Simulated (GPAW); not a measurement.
## How the form of the self-energy moves the gap of NaCuO2 (C2/m)

Aim: compare treatments of exchange, screening and correlation for the gap of NaCuO2 (C2/m).

Program: GPAW 26.7.0. Level of theory: LDA and many-body steps on it, plane waves. Results are calculated unless marked as measured.

**1. The structure**

The structure is monoclinic, space group C2/m (No. 12). Conventional cell: a = 6.354 Å, b = 2.748 Å, c = 6.104 Å, α = 90.00°, β = 120.76°, γ = 90.00°. Na has 6 O at 2.31 to 2.39 Å nearest. Nearest to Cu lie 4 O at 1.85 Å. Nearest to O lie 2 Cu at 1.85 Å and 3 Na at 2.31 to 2.39 Å. Farther neighbours and most contacts between anions are not listed.

Coordinates:

```xyz
4
Lattice="3.1770 -1.3740 0.0000 3.1770 1.3740 0.0000 -3.1216 0.0000 5.2458" Properties=species:S:1:pos:R:3 pbc="T T T"
Na    1.6162    0.0000    2.6229
Cu    0.0000    0.0000    0.0000
O     3.4439    0.0000    1.2065
O    -0.2115    0.0000    4.0393
```

The cell and positions come from the Crystallography Open Database and are kept as given unless a step says otherwise.

**2. Empty states on the mesh, 4×4×2 mesh, 64 bands**

This step: GPAW 26.7.0; DFT, LDA, plane waves, PAW.

The sums over transitions need many empty states on a uniform mesh; this step solves for them.

run.py reads:

```python
import json
import numpy as np
from gpaw.mpi import world
from gpaw import GPAW

calc = GPAW('gs.gpw').fixed_density(kpts={'size': (4, 4, 2), 'gamma': True},
    nbands=74,
    convergence={'bands': 64},
    txt='nscf.txt')
calc.write('full.gpw', mode='all')
res = {}
kpts = calc.get_ibz_k_points()
res['kpts'] = kpts
res['eigenvalues'] = [calc.get_eigenvalues(kpt=k) for k in range(len(kpts))]
res['n_electrons'] = calc.get_number_of_electrons()

if world.rank == 0:
    with open('result.json', 'w') as f:
        json.dump(res, f, default=lambda x: x.tolist())
```

Started as:

```
mpirun -n 4 gpaw python run.py
```

Numbers of over 12 decimals in the logs are rounded to 6 here.

The log of the run:

```text
Diagonalizing LCAO Hamiltonian
Converting LCAO to pw mode
convergence criteria:
- Maximum integral of absolute [eigenst]ate change: 4e-08 eV^2 / valence electron
maximum number of iterations: 100

SCF iterations
|iter     |     time |      energy | eigst |  dens |
|iter:   1|  |             | +3.82 |       |
|iter:   2|  |             | +2.49 |       |
|iter:   3|  |             | +1.15 |       |
[...]
|iter:  12|  |             | -6.44 |       |
|iter:  13|  |             | -7.00 |       |
|iter:  14|  |             | -7.47c|       |
SCF steps: 14
  __  _  _
 | _ |_)|_||  |
 |__||  | ||/\| - 26.7.0

Input parameters:
  mode=PW(ecut=600.0),
  convergence={'bands': 64},
  gpts=array([20, 20, 35]),
  kpts=MonkhorstPack(size=(4, 4, 2), gamma=True),
  maxiter=100,
  nbands=74,
  occupations=Occupations(name='fermi-dirac', width=0.001, fixmagmom=False),
  parallel={},
  xc=XC(name='LDA')
# Writing to full.gpw (mode='all')
  [... matrices ...]

timing:  # [seconds]
  Total: 0.030  # ━━━━━━━━━━━━━━━━━━━━━━━━━━━━━━━━━━━━━━━━━━━━━━━━━━━━━━━━━━━
```

It took 11 s on 4 MPI ranks of Arm Neoverse V2, shared host; peak memory 0.78 GiB; 44 s of CPU time.

Numbers from this step:

* gap: 0.5186 eV
* k of the valence top: 0, 0, 0.5
* k of the conduction bottom: 0.25, 0, 0.5
* least direct gap: 0.9934 eV
* k points computed: 14
* lowest point of the top converged band, above the valence top: 54.7814 eV

On this mesh the gap is 0.519 eV.

**3. G0W0, Godby-Needs plasmon pole**

Now the one-shot GW correction: screening in the RPA, then the self-energy of the levels asked for.

This step: G0W0 with a vertex from the rALDA kernel on LDA, plane waves, PAW.

run.py reads:

```python
import json
import numpy as np
from gpaw.mpi import world
from gpaw.response.g0w0 import G0W0

gw = G0W0('full.gpw',
    filename='gw',
    kpts=[0, 1, 5],
    bands=(13, 17),
    ecut=65,
    nbands=54,
    integrate_gamma='WS',
    ppa=True,
    xc='rALDA',
    fxc_mode=None,
    fxc_modes=['GWP', 'GWS', 'GWG'],
    do_GW_too=True)
gw.calculate()
res = {mode: {k: v for k, v in r.items() if k != 'sigma_eskwn'}
       for mode, r in gw.all_results.items()}

if world.rank == 0:
    with open('result.json', 'w') as f:
        json.dump(res, f, default=lambda x: x.tolist())
```

Started as:

```
mpirun -n 4 gpaw python run.py
```

The log of the run:

```text
Using integrator: PointIntegrator
FrequencyGridDescriptor(from 0.000+0.000j to 0.000+27.211j eV, 2 points)
Nonperiodic BCs:  [False False False]
Using integrator: PointIntegrator
FrequencyGridDescriptor(from 0.000+0.000j to 0.000+27.211j eV, 2 points)
Nonperiodic BCs:  [False False False]
  ___  _ _ _
 |   || | | |
 | | || | | |
 |__ ||_____|
 |___|

BZ k-points: Symmetries present (total): 4

  [... matrices ...]
32 k-points: 4 x 4 x 2 Monkhorst-Pack grid + [1/8,1/8,1/4]
14 k-points in the irreducible part of the Brillouin zone
       k-points in crystal coordinates                weights
   0:     0.00000000    0.00000000    0.00000000          1/32
   1:     0.00000000    0.00000000    0.50000000          1/32
   2:     0.25000000   -0.25000000    0.00000000          2/32
   3:     0.25000000   -0.25000000    0.50000000          2/32
   4:     0.25000000    0.00000000    0.00000000          4/32
   5:     0.25000000    0.00000000    0.50000000          4/32
   6:     0.25000000    0.25000000    0.00000000          2/32
   7:     0.25000000    0.25000000    0.50000000          2/32
   8:     0.50000000    0.00000000    0.00000000          2/32
   9:     0.50000000    0.00000000    0.50000000          2/32
          ...
  13:     0.50000000    0.50000000    0.50000000          1/32

Distributing spins, k-points and bands (1 x 3 x 4) over 4 processes
Number of blocks: 1

Quasi particle states:
k-points (IBZ indices): [0, 1, 5]
Band range: (13, 17)
  [... matrices ...]
Computational parameters:
Plane wave cut-off: 65 eV
Number of bands: 54
Coulomb cutoff: None
Broadening: 0.1 eV

fxc modes: GW, GWG, GWP, GWS
Kernel: rALDA
Using Godby-Needs plasmon-pole approximation:
  Fitting energy: i*E0, E0 = 1.000 Hartree
Summing all q:

Calculating screened Coulomb potential
No Coulomb truncation
FrequencyGridDescriptor(from 0.000+0.000j to 0.000+27.211j eV, 2 points)
Removing empty qpoint cache files...

Calculating chi0 body with:
    Ground state adapter containing:
    Number of spins: 1
    Number of kpoints: 32
    Number of irreducible kpoints: 14
    Number of completely occupied states: 15
    Number of partially occupied states: 15
    Occupied states memory: 3.204345703125 M / cpu

    Linear response parametrization:
    q_c: [0.0, 0.0, 0.0]
    Number of frequency points: 2
    Planewave cutoff: 65.0
    Number of bands: 54
    Number of planewaves: 57
    Broadening (eta): 1e-06
    comm.size: 4
    kncomm.size: 4
    blockcomm.size: 1

    Memory estimate of potentially large arrays:
        chi0_wGG: 0.099152 M / cpu
Integrating chi0 body.

Symmetries of q_c:
    Direct symmetries (Uq -> q): 4
    Indirect symmetries (TUq -> q): 0
In total 4 allowed symmetries.

  [... matrices ...]
14 groups of equivalent kpoints. 56.25% reduction.

Integral kind: response function
Integrating chi0 head and wings.

Symmetries of q_c:
    Direct symmetries (Uq -> q): 4
    Indirect symmetries (TUq -> q): 0
In total 4 allowed symmetries.

  [... matrices ...]
14 groups of equivalent kpoints. 56.25% reduction.

Integral kind: response function wings
Calculating rALDA kernel at 65.0 eV cutoff
q point 0 complete
q point 1 complete
q point 2 complete
q point 3 complete
q point 4 complete
q point 5 complete
[...]
q point 11 complete
q point 12 complete
q point 13 complete

[... the further q-points ...]

Results:
f:      Occupation numbers
eps:     KS-eigenvalues [eV]
vxc:     KS vxc [eV]
exx:     Exact exchange [eV]
sigma:   Self-energies [eV]
dsigma:  Self-energy derivatives
Z:       Renormalization factors
qp:      QP-energies [eV]

k-point 0 (0): (0.000, 0.000, 0.000)                GWP
band       f     eps     vxc     exx   sigma  dsigma       Z      qp
                                                                  GWP
  13   1.000   1.392 -21.129 -24.780   4.378  -0.382   0.724   1.917
  14   1.000   2.380 -27.708 -34.888   7.220  -0.408   0.710   2.409
  15   0.000   4.135 -29.949 -25.993  -1.617  -0.379   0.725   5.832
  16   0.000   6.354 -16.868 -12.244  -3.513  -0.244   0.804   7.247
                                                                  GWS
  13   1.000   1.392 -21.129 -24.780   4.027  -0.339   0.747   1.672
  14   1.000   2.380 -27.708 -34.888   6.503  -0.365   0.733   1.884
[...]
GWG
[...]
GW
[...]
k-point 1 (1): (0.000, 0.000, 0.500)                GWP
band       f     eps     vxc     exx   sigma  dsigma       Z      qp
                                                                  GWP
[...]
GWS
[...]
GWG
[...]
GW
[...]
k-point 2 (5): (0.250, 0.000, 0.500)                GWP
band       f     eps     vxc     exx   sigma  dsigma       Z      qp
                                                                  GWP
[...]
GWS
[...]
GWG
[...]
GW
[...]
14   1.000   1.967 -25.959 -32.909   6.669  -0.383   0.723   1.765
  15   0.000   2.961 -30.047 -26.250  -1.674  -0.356   0.738   4.527
  16   0.000   8.808 -16.896 -11.531  -3.812  -0.274   0.785  10.027
```

The job ended after 40 s (4 MPI ranks; peak memory 1.9 GiB; 2.6 min of CPU time).

Numbers from this step:

- gap with the vertex in the polarisability: 2.019 eV
- gap with the vertex in the self-energy: 2.595 eV
- gap with the vertex in both: 2.305 eV
- G0W0 gap on the points computed: 2.338 eV
- least direct G0W0 gap on the computed points: 2.762 eV
- Z at the valence top: 0.7251
- Z at the conduction bottom: 0.7377
- starting gap on the mesh: 0.5186 eV
- k of the valence top: 0, 0, 0.5
- k of the conduction bottom: 0.25, 0, 0.5

The gap on the mesh goes from 0.52 eV to 2.34 eV, a correction of +1.82 eV.

**4. G0W0 with rALDA vertex**

Edit run.py of step 3 so:

```diff
@@ -9,4 +9,4 @@
     bands=(13, 17),
-    ecut=65,
-    nbands=54,
+    ecut=39,
+    nbands=25,
     integrate_gamma='WS',
@@ -14,5 +14,3 @@
     xc='rALDA',
-    fxc_mode=None,
-    fxc_modes=['GWP', 'GWS', 'GWG'],
-    do_GW_too=True)
+    fxc_mode='GWG')
 gw.calculate()
```

Started as:

```
mpirun -n 4 gpaw python run.py
```

The log of the run:

```text
Using integrator: PointIntegrator
FrequencyGridDescriptor(from 0.000+0.000j to 0.000+27.211j eV, 2 points)
Nonperiodic BCs:  [False False False]
Using integrator: PointIntegrator
FrequencyGridDescriptor(from 0.000+0.000j to 0.000+27.211j eV, 2 points)
Nonperiodic BCs:  [False False False]
  ___  _ _ _
 |   || | | |
 | | || | | |
 |__ ||_____|
 |___|

BZ k-points: Symmetries present (total): 4

  [... matrices ...]
32 k-points: 4 x 4 x 2 Monkhorst-Pack grid + [1/8,1/8,1/4]
14 k-points in the irreducible part of the Brillouin zone
       k-points in crystal coordinates                weights
   0:     0.00000000    0.00000000    0.00000000          1/32
   1:     0.00000000    0.00000000    0.50000000          1/32
   2:     0.25000000   -0.25000000    0.00000000          2/32
[...]
9:     0.50000000    0.00000000    0.50000000          2/32
          ...
  13:     0.50000000    0.50000000    0.50000000          1/32

Distributing spins, k-points and bands (1 x 3 x 4) over 4 processes
Number of blocks: 1

Quasi particle states:
k-points (IBZ indices): [0, 1, 5]
Band range: (13, 17)
  [... matrices ...]
Computational parameters:
Plane wave cut-off: 39 eV
Number of bands: 25
Coulomb cutoff: None
Broadening: 0.1 eV

fxc modes: GWG
Kernel: rALDA
Using Godby-Needs plasmon-pole approximation:
  Fitting energy: i*E0, E0 = 1.000 Hartree
Summing all q:

Calculating screened Coulomb potential
No Coulomb truncation
FrequencyGridDescriptor(from 0.000+0.000j to 0.000+27.211j eV, 2 points)
Removing empty qpoint cache files...

Calculating chi0 body with:
    Ground state adapter containing:
    Number of spins: 1
    Number of kpoints: 32
    Number of irreducible kpoints: 14
    Number of completely occupied states: 15
[...]
Number of bands: 25
    Number of planewaves: 31
    Broadening (eta): 1e-06
    comm.size: 4
    kncomm.size: 4
    blockcomm.size: 1

    Memory estimate of potentially large arrays:
        chi0_wGG: 0.029327 M / cpu
Integrating chi0 body.

Symmetries of q_c:
    Direct symmetries (Uq -> q): 4
    Indirect symmetries (TUq -> q): 0
In total 4 allowed symmetries.

  [... matrices ...]
14 groups of equivalent kpoints. 56.25% reduction.

Integral kind: response function
Integrating chi0 head and wings.

Symmetries of q_c:
    Direct symmetries (Uq -> q): 4
    Indirect symmetries (TUq -> q): 0
In total 4 allowed symmetries.

  [... matrices ...]
14 groups of equivalent kpoints. 56.25% reduction.

Integral kind: response function wings
Calculating rALDA kernel at 39.0 eV cutoff
q point 0 complete
q point 1 complete
q point 2 complete
[...]
q point 12 complete
q point 13 complete

[... the further q-points ...]

Results:
f:      Occupation numbers
eps:     KS-eigenvalues [eV]
vxc:     KS vxc [eV]
exx:     Exact exchange [eV]
sigma:   Self-energies [eV]
dsigma:  Self-energy derivatives
Z:       Renormalization factors
qp:      QP-energies [eV]

k-point 0 (0): (0.000, 0.000, 0.000)                GWG
band       f     eps     vxc     exx   sigma  dsigma       Z      qp
                                                                  GWG
  13   1.000   1.392 -21.129 -24.780   4.238  -0.392   0.719   1.813
  14   1.000   2.380 -27.708 -34.888   6.305  -0.420   0.704   1.764
  15   0.000   4.135 -29.949 -25.993  -1.579  -0.404   0.712   5.828
[...]
k-point 1 (1): (0.000, 0.000, 0.500)                GWG
band       f     eps     vxc     exx   sigma  dsigma       Z      qp
                                                                  GWG
[...]
k-point 2 (5): (0.250, 0.000, 0.500)                GWG
band       f     eps     vxc     exx   sigma  dsigma       Z      qp
                                                                  GWG
[...]
15   0.000   2.961 -30.047 -26.250  -1.620  -0.383   0.723   4.535
  16   0.000   8.808 -16.896 -11.531  -3.300  -0.267   0.789  10.438
```

It took 13 s on 4 MPI ranks; peak memory 1.5 GiB; 52 s of CPU time.

Numbers from this step:

```
quasiparticle gap on the points computed              : 2.712 eV
least direct quasiparticle gap on the computed points : 3.041 eV
Z at the valence top                                  : 0.7052
Z at the conduction bottom                            : 0.7233
starting gap on the mesh                              : 0.5186 eV
k of the valence top                                  : 0, 0, 0.5
k of the conduction bottom                            : 0.25, 0, 0.5
```

Against G0W0 in GPAW (4×4×2 mesh, 54 bands, screening to 65 eV, Godby-Needs plasmon pole), the gap moves by +0.374 eV.

**5. The runs together**

Times are wall times on 4 MPI ranks of Arm Neoverse V2, shared host, good to a factor of about two.

| run | mesh | bands | screening cutoff (eV) | DFT gap (eV) | gap on the mesh (eV) | direct (eV) | time |
| --- | --- | --- | --- | --- | --- | --- | --- |
| G0W0, Godby-Needs plasmon pole | 4×4×2 | 54 | 65 | 0.519 | 2.338 | 2.762 | 40 s |
| G0W0 with rALDA vertex | 4×4×2 | 25 | 39 | 0.519 | 2.712 | 3.041 | 13 s |

**6. Results**

| Item | Value |
| --- | --- |
| G0W0, Godby-Needs plasmon pole | 2.338 eV |
| G0W0 with rALDA vertex | 2.712 eV |
| known limits | not at the basis limit; d shell near the gap, gap tends to lie low; coarse k mesh |

In words: G0W0 with rALDA vertex: +0.374 eV against G0W0, Godby-Needs plasmon pole, at other bands or cutoff, so not like for like. With the rALDA kernel as a vertex the gap is 2.02 eV (in the polarisability), 2.60 eV (in the self-energy) and 2.30 eV (in both), against 2.34 eV without. Bands and cutoff are finite, so the gap is not at the basis limit. The miss can reach some tenths of an eV and take either sign; the mesh is an error of its own. These stock PAW sets were not made for GW. In the G0W0 runs levels were corrected at 3 k points alone, so a gap called «on the mesh» is the least over those, and an edge elsewhere would be missed. The 4×4×2 mesh is coarse for this cell, which bears on the long-range parts of exchange and screening. Mesh or cutoff lie under what a gap needs, so these runs test behaviour and cost; their gaps are not to be quoted. A d shell, filled or nearly so, lies near the gap. One-shot GW converges very slowly in bands there, not always from below, and on a semilocal start the gap tends to come out low; starts rich in exact exchange can overshoot instead.

[Paths, hosts, dates, memory and timing lines, banners, echoed tables and standing remarks are left out of the program output.]

[Logs are printed without paths, hosts, clocks, repeated set-up lines and the standing remarks that a program may print on its own settings, such as how far it seeks lower states.]

[Runs of the session that timed out or met a known fault of the program may be left out.]

[Hosts, paths, dates, database ids (printed as entryN), source tags and the programs' standing remarks are cut or masked in the printed files.]
